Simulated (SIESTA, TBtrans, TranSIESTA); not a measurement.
# Transport through point contact of two Au(111) tips, apexes (Au and Au) 2.95 Å apart as built, 3 x 3 cell (relaxed at zero bias, lead layers held), part 4 of 4

The experiment to be met: in break junctions of the monovalent metals, Au among them, the last plateau before tunnelling lies close to 1 G0 and is taken as a one-atom contact (Quantum properties of atomic-sized conductors (review, 2002), arXiv cond-mat/0208239). Aim: how much does the transmission of point contact of two Au(111) tips, apexes (Au and Au) 2.95 Å apart as built, 3 x 3 cell (relaxed at zero bias, lead layers held) hang on the level of theory, and what does each level cost? The current runs along the third cell vector; the first and last atoms are layers of the leads.

SIESTA 5.4.2, TBtrans 5.4.2 and TranSIESTA 5.4.2; PBE, numerical atomic orbitals (SZP), PseudoDojo norm-conserving files converted to PSML; other levels are named step by step (the session's first sound run).

So far, transmission at the Fermi level: step 5 (T(E) at 0 V, case PBE, SZP, periodic) 0.562; step 7 (case basis SZ) 0.174; step 9 (case basis DZP) 0.580; step 11 (LDA PseudoDojo norm-conserving, case functional LDA) 0.571; step 12 (case transverse k mesh 1×1) 0.0737.

### 13. The junction at zero bias

This step: PBE, numerical atomic orbitals (SZP), PseudoDojo norm-conserving files converted to PSML; open system by non-equilibrium Green functions (TranSIESTA 5.4.2).

Changed here: open boundaries. A periodic run needs no contour and no self-energies in its cycle; at zero bias it agrees with the open one where the leads screen well.

Contents of DEV.fdf:

```
SystemLabel DEV
NumberOfAtoms 71
NumberOfSpecies 1
%block ChemicalSpeciesLabel
  1 79 Au
%endblock ChemicalSpeciesLabel
LatticeConstant 1.0 Ang
%block LatticeVectors
  8.845906 0.000000 0.000000
  4.422953 7.660779 0.000000
  0.000000 0.000000 26.784751
%endblock LatticeVectors
AtomicCoordinatesFormat Ang
%block AtomicCoordinatesAndAtomicSpecies
  0.000000 0.000000 1.203775 1
  1.474318 2.553593 1.203775 1
  2.948635 5.107186 1.203775 1
  2.948635 0.000000 1.203775 1
  4.422953 2.553593 1.203775 1
  5.897271 5.107186 1.203775 1
  5.897271 0.000000 1.203775 1
  7.371588 2.553593 1.203775 1
  8.845906 5.107186 1.203775 1
  1.474318 0.851198 3.611326 1
  2.948635 3.404791 3.611326 1
  4.422953 5.958384 3.611326 1
  4.422953 0.851198 3.611326 1
  5.897271 3.404791 3.611326 1
  7.371588 5.958384 3.611326 1
  7.371588 0.851198 3.611326 1
  8.845906 3.404791 3.611326 1
  10.320223 5.958384 3.611326 1
  2.948635 1.702395 6.018877 1
  4.422953 4.255988 6.018877 1
  5.897271 6.809581 6.018877 1
  5.897271 1.702395 6.018877 1
  7.371588 4.255988 6.018877 1
  8.845906 6.809581 6.018877 1
  8.845906 1.702395 6.018877 1
  10.320223 4.255988 6.018877 1
  11.794541 6.809581 6.018877 1
  5.899808 5.048364 8.162604 1
  4.482050 2.587712 8.163511 1
  7.321921 2.585203 8.162603 1
  5.905449 3.409510 10.288103 1
  5.906569 3.410158 14.073550 1
  5.900041 5.044449 16.205382 1
  4.486346 2.590192 16.203862 1
  7.318641 2.587358 16.205385 1
  2.948635 1.702395 18.358324 1
  4.422953 4.255988 18.358324 1
  5.897271 6.809581 18.358324 1
  5.897271 1.702395 18.358324 1
  7.371588 4.255988 18.358324 1
  8.845906 6.809581 18.358324 1
  8.845906 1.702395 18.358324 1
  10.320223 4.255988 18.358324 1
  11.794541 6.809581 18.358324 1
  0.000000 0.000000 20.765875 1
  1.474318 2.553593 20.765875 1
  2.948635 5.107186 20.765875 1
  2.948635 0.000000 20.765875 1
  4.422953 2.553593 20.765875 1
  5.897271 5.107186 20.765875 1
  5.897271 0.000000 20.765875 1
  7.371588 2.553593 20.765875 1
  8.845906 5.107186 20.765875 1
  1.474318 0.851198 23.173425 1
  2.948635 3.404791 23.173425 1
  4.422953 5.958384 23.173425 1
  4.422953 0.851198 23.173425 1
  5.897271 3.404791 23.173425 1
  7.371588 5.958384 23.173425 1
  7.371588 0.851198 23.173425 1
  8.845906 3.404791 23.173425 1
  10.320223 5.958384 23.173425 1
  2.948635 1.702395 25.580976 1
  4.422953 4.255988 25.580976 1
  5.897271 6.809581 25.580976 1
  5.897271 1.702395 25.580976 1
  7.371588 4.255988 25.580976 1
  8.845906 6.809581 25.580976 1
  8.845906 1.702395 25.580976 1
  10.320223 4.255988 25.580976 1
  11.794541 6.809581 25.580976 1
%endblock AtomicCoordinatesAndAtomicSpecies
XC.Functional GGA
XC.Authors PBE
PAO.BasisSize SZP
PAO.EnergyShift 0.01 Ry
PAO.SplitNorm 0.15
Mesh.Cutoff 300 Ry
ElectronicTemperature 300 K
Spin non-polarized
MaxSCFIterations 200
SCF.MustConverge true
SCF.DM.Tolerance 0.002
SCF.H.Tolerance 0.03 eV
TS.SCF.DM.Tolerance 0.0001
TS.SCF.H.Tolerance 2.205e-04 Ry
SCF.Mixer.Method Pulay
SCF.Mixer.Weight 0.05
SCF.Mixer.History 10
WriteMullikenPop 1
%block kgrid.MonkhorstPack
  4 0 0 0.0
  0 4 0 0.0
  0 0 2 0.0
%endblock kgrid.MonkhorstPack
%block TS.Elecs
  Left
  Right
%endblock TS.Elecs
%block TS.Elec.Left
  HS ELEC.TSHS
  chemical-potential Left
  semi-inf-direction -A3
  electrode-position 1
  bulk false
  Eta 0.0001 eV
  Out-of-core true
  tbt.Out-of-core false
%endblock TS.Elec.Left
%block TS.Elec.Right
  HS ELEC.TSHS
  chemical-potential Right
  semi-inf-direction +A3
  electrode-position end -1
  bulk false
  Eta 0.0001 eV
  Out-of-core true
  tbt.Out-of-core false
%endblock TS.Elec.Right
%block TS.ChemPots
  Left
  Right
%endblock TS.ChemPots
%block TS.ChemPot.Left
  mu V/2
  contour.eq
    begin
      C-Left
      T-Left
    end
%endblock TS.ChemPot.Left
%block TS.Contour.C-Left
  part circle
  from -130.0 eV + V/2 to -10 kT + V/2
  points 40
  method g-legendre
%endblock TS.Contour.C-Left
%block TS.Contour.T-Left
  part tail
  from prev to inf
  points 10
  method g-fermi
%endblock TS.Contour.T-Left
%block TS.ChemPot.Right
  mu -V/2
  contour.eq
    begin
      C-Right
      T-Right
    end
%endblock TS.ChemPot.Right
%block TS.Contour.C-Right
  part circle
  from -130.0 eV - V/2 to -10 kT - V/2
  points 40
  method g-legendre
%endblock TS.Contour.C-Right
%block TS.Contour.T-Right
  part tail
  from prev to inf
  points 10
  method g-fermi
%endblock TS.Contour.T-Right
TS.Elecs.Neglect.Principal true
TS.Contours.Eq.Pole 2.5 eV
%block TS.Contours.nEq
  neq
%endblock TS.Contours.nEq
%block TS.Contour.nEq.neq
  part line
  from -|V|/2 - 5 kT to |V|/2 + 5 kT
  delta 0.02 eV
  method mid-rule
%endblock TS.Contour.nEq.neq
SaveElectrostaticPotential true
DM.UseSaveDM true
SolutionMethod transiesta
TS.Voltage 0 eV
TS.SCF.dQ.Converge false
TS.Contours.nEq.Eta 0.005 eV
```

Command:

```console
$ OMP_NUM_THREADS=1 mpirun -n 8 siesta DEV.fdf > open.scf0.out
```

Log:

```text
[...]
initatomlists: Number of atoms, orbitals, and projectors:     71   923  1775
siesta: k-grid: Number of k-points = 23
ts: Voltage                                         =    0.0000 Volts
Attempting to read DM, EDM from TSDE file... Failed...
Attempting to read DM from file... Failed...
InitMesh: MESH = 80 x 80 x 288 = 1843200
[...]
iscf     Eharris(eV)        E_KS(eV)     FreeEng(eV)     dDmax    Ef(eV) dHmax(eV)
[...]
ts-scf:   12  -286226.495864  -286226.538122  -286226.538122  0.000170 -2.851203  0.007125
ts-q:   318.786   509.392     2.487   508.226     4.826 -0.369E+00
ts-scf:   13  -286226.520389  -286226.530047  -286226.530047  0.000062 -2.851203  0.003211
ts-q:   318.785   509.391     2.487   508.225     4.826 -0.371E+00
ts-scf:   14  -286226.516961  -286226.524184  -286226.524184  0.000031 -2.851203  0.003017
ts-q:   318.778   509.386     2.486   508.221     4.825 -0.387E+00
ts-scf:   15  -286226.426012  -286226.480185  -286226.480185  0.000238 
[...]
Total charge                  [Q]  :   1348.60868
Excess charge                [dQ]  : -3.91317E-01
siesta:         Total = -286182.048472
siesta:         Fermi =      -2.851203
dhscf: Vacuum level (max, mean) =    1.184694    0.917177 eV
Job completed
```

Elapsed: 17 min, on 8 MPI ranks of Arm Neoverse N1, shared host; peak memory 2.1 GiB.

The run finished with changed settings (negf = true); it serves as a test.

The cycle met its tolerances with 0.39 electrons missing, so this case is not a sound solution and its transmission is not used. The charge balance is the check that shows it.

### 14. Transmission at zero bias

This step: PBE, numerical atomic orbitals (SZP), PseudoDojo norm-conserving files converted to PSML; open system by non-equilibrium Green functions (TBtrans 5.4.2).

Contents of TBT.fdf:

```
TS.Voltage 0 eV
%block TBT.k
  4 0 0 0.0
  0 4 0 0.0
  0 0 1 0.0
%endblock TBT.k
%block TBT.Contour.line
  from -1.02 eV to 1.02 eV
  delta 0.04 eV
  method mid-rule
%endblock TBT.Contour.line
TBT.T.Bulk true
TBT.DOS.Gf true
TBT.T.Eig 5
TBT.Elecs.Eta 0.0001 eV
%include DEV.fdf
```

Command:

```console
$ OMP_NUM_THREADS=1 mpirun -n 8 tbtrans TBT.fdf > open.tbt0.out
```

Log:

```text
[set-up: chosen lines alone; mixer, timer, moment and ruler lines and repeats of a warning are left out throughout]
                           *  WELCOME TO TBtrans  *
reinit: Reading from file TBT.fdf
reinit: System Label: DEV
tbt: Number of transport k-points = 10
tbt: Electronic temperature (reference)             =  300.0000 K
tbt: No applied bias
tbt:           >> Electrodes <<
tbt: >> Left
tbt:   Chemical shift                               =    0.000000 eV
tbt:   Electronic temperature                       =  300.000000 K
tbt:   Electrode self-energy imaginary Eta          =  0.1000E-03 eV
tbt: >> Right
tbt:   Chemical shift                               =    0.000000 eV
tbt:   Electronic temperature                       =  300.000000 K
tbt:   Electrode self-energy imaginary Eta          =  0.1000E-03 eV
ts:              >> TBtrans contour <<
 Left principal cell is perfect!
 Right principal cell is perfect!
Region (17): [A]-device
  [ 28 -- 44 ]
  [ 1 -- 27 ]
  [ 28 -- 31 ]
  [ 45 -- 71 ]
  [ 33 -- 44 ]
Region (3): [TRI] device region
tbt: [memory] sum of electrode and sparse: 26.832 MB
tbt: Estimated file size of DEV.TBT.nc: 1.821 MB
[...]
Currents (ensure entire Fermi function window):
Left -> Right, V [V] / I [A]:  0.00000     V /  0.00000     A
Left -> Right, V [V] / P [W]:  0.00000     V /  0.00000     W
```

The job ended after 8.2 min (8 MPI ranks; peak memory 0.77 GiB).

The run finished with changed settings (negf = true); it serves as a test.

The cycle met its tolerances with 0.39 electrons missing, so this case is not a sound solution and its transmission is not used. The charge balance is the check that shows it.

The two runs compared:

```
                       quantity  this run  sound run  difference
transmission at the Fermi level   0.53672    0.56159     -0.0249
               conductance (G₀)   0.53865    0.56312     -0.0245
             thermopower (μV/K)   -8.6059    -7.7804      -0.825
```

The two runs differ clearly in the thermopower: -8.61 μV/K against -7.78 μV/K.

### 15. Levels compared

This step: transmission of one junction over levels of basis, functional and code, with cost (SIESTA post-processed).

The levels are set side by side. They share one geometry, unless a row names other leads, so they differ by the settings that each row names.

Times from shared hosts; unsound rungs are left out. Ladder, by row:

```
                level  program  T at E_F, sum over listed spins  conductance (G0)  r.m.s. of T(E) from the first row  core-minutes, all zero-bias steps
   PBE, SZP, periodic  TBtrans                           0.5616            0.5631                                  0                              155.7
             basis SZ  TBtrans                           0.1738            0.1737                             0.2968                              68.13
            basis DZP  TBtrans                           0.5798              0.58                            0.04893                                422
       functional LDA  TBtrans                           0.5707            0.5723                             0.0206                                154
transverse k mesh 1×1  TBtrans                          0.07367           0.07411                             0.3498                              96.46
```

1e-10 stands for smaller values and for energies where a level's lead has no channel. Table of transmission by energy, zero at the Fermi level:

```
energy (eV)  PBE, SZP, periodic  basis SZ  basis DZP  functional LDA  transverse k mesh 1×1
     -1.000               0.245     0.179      0.307           0.248                  0.317
     -0.920               0.262     0.181      0.324           0.264                  0.358
     -0.800               0.288     0.182      0.351           0.291                  0.434
     -0.680               0.317     0.183      0.381           0.333                  0.510
     -0.600               0.365     0.183      0.411           0.354                  0.989
     -0.520               0.357     0.182      0.400           0.365                  0.537
     -0.400               0.398     0.181      0.434           0.383                  0.604
     -0.280               0.416     0.180      0.456           0.417                  0.107
     -0.200               0.455     0.179      0.491           0.458                 0.0795
     -0.120               0.497     0.177      0.527           0.502                 0.0728
      0.000               0.562     0.174      0.580           0.571                 0.0737
      0.120               0.652     0.170      0.636           0.681                 0.0799
      0.160               0.710     0.169      0.659           0.589                 0.0828
      0.200               0.497     0.167      0.690           0.444                 0.0860
      0.280               0.414     0.164      0.448           0.413                 0.0936
      0.400               0.425     0.159      0.438           0.430                  0.108
      0.520               0.450     0.154      0.458           0.455                  0.127
      0.600               0.468     0.151      0.474           0.474                  0.143
      0.680               0.488     0.148      0.492           0.495                  0.162
      0.800               0.521     0.144      0.521           0.527                  0.198
      0.920               0.555     0.139      0.555           0.563                  0.248
      1.000               0.579     0.136      0.582           0.587                  0.292
```

### 16. What came out

```
conductance, PBE, SZP, periodic                                                      : 0.563 G₀
conductance, basis SZ                                                                : 0.174 G₀
conductance, basis DZP                                                               : 0.580 G₀
conductance, functional LDA                                                          : 0.572 G₀
conductance, transverse k mesh 1×1                                                   : 0.0741 G₀
largest force component left on a free atom in the relaxation shown, at its settings : 0.0383 eV/Å
```

In words: With T(E) at one k-point, a test of sampling and no level, the conductance is 0.0741 G0. The conductance is 0.580 G0 by basis DZP and spans 0.174 (basis SZ) to 0.580 G0 (basis DZP) over the 4 levels of the ladder counted here; side tests aren't counted. So the choice decides the result. Against the experiment, the case PBE, SZP, periodic gives 0.563 G0, which is lower; 0 of the 5 cases fall between 0.9 and 1.05 G0. A histogram averages over many geometries, of which this is one. Among rungs that give a conductance the cost spans 68 to 422 core-minutes on shared hosts, where costs within about 30 % count as alike and the number of cycles enters too; among the ladder's rungs the cheapest within 10 % of the conductance by PBE, SZP, periodic is functional LDA or PBE, SZP, periodic, a match at the Fermi level that need not hold over the whole curve. The lower face lies in the electrode layer itself, so the junction's own Hamiltonian is kept there and the leads enter by their self-energies alone. T(E) is not on one transverse mesh throughout (4×4 and 1×1), so differences between cases hold the meshes' errors too. After the relaxation the apexes stand 3.79 Å apart. Spin-orbit coupling is left out. Of the session's 20 records, 6 are not shown: repeated electrode runs and relaxations, cycles of the same form as earlier ones, some side tests of settings, or summaries that rest on unsound runs.

[Logs are printed without paths, hosts, clocks, repeated set-up lines and the standing remarks that a program may print on its own settings, such as how far it seeks lower states.]

[Hosts, paths, dates, database ids (printed as entryN), source tags and the programs' standing remarks are cut or masked in the printed files.]

[The hand estimate by Mott's formula is printed only where it lies within 25 % of the full integral.]
